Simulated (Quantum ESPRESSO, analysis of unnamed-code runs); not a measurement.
# Calculated records

### Migration in Al2O3 (R-3c): V_O hop (2.5 Å), charge 0 (Quantum ESPRESSO)

The cell holds 79 atoms: 32 Al and 47 O. Cell: a = 10.279 Å, b = 10.279 Å, c = 10.279 Å, α = 55.4°, β = 55.4°, γ = 55.4°. It derives from Al2O3 (space group R-3c). Nearest the centre at fractional (0.701, 0.125, 0.548): O79 at 1.25 Å, Al53 at 1.53 Å, Al52 at 1.53 Å, O16 at 2.18 Å, Al61 at 2.24 Å, Al41 at 2.32 Å, O57 at 2.35 Å, O45 at 2.36 Å.

- method: Quantum ESPRESSO plane-wave DFT, PBEsol, GBRV 1.5 PBEsol potentials; relaxation of all atoms of a defect supercell (and 1 further level or step)
- program: Quantum ESPRESSO 7.5
- settings of one run: cutoff 489.805 eV, 193 bands, potential files Al: al_pbesol_v1.uspp.F.UPF, O: o_pbesol_v1.2.uspp.F.UPF, valence Al: 3.0, O: 6.0 e, potential kinds Al: us, O: us, k points zone centre
- cost: 3 runs, 19 min in all on 4 MPI ranks of Arm Neoverse V2, shared host (the runs of this entry)
- notes: The program’s warnings: negative rho.
- barrier forward: 3.40 eV
- barrier backward: 3.40 eV
- end less start: 0.00 eV
- hop length: 2.49 Å
- band iterations, as the log counts them: 10

The top of the band lies 3.40 eV above the start and 3.40 eV above the end, which are alike in energy and neighbours. With an assumed prefactor of 1e13 per second it gives one hop a second along this one path at about 1320 K; whether such hops link up through the crystal wasn't checked.

[Hosts, paths, dates, database ids (printed as entryN), source tags and the programs' standing remarks are cut or masked in the printed files.]
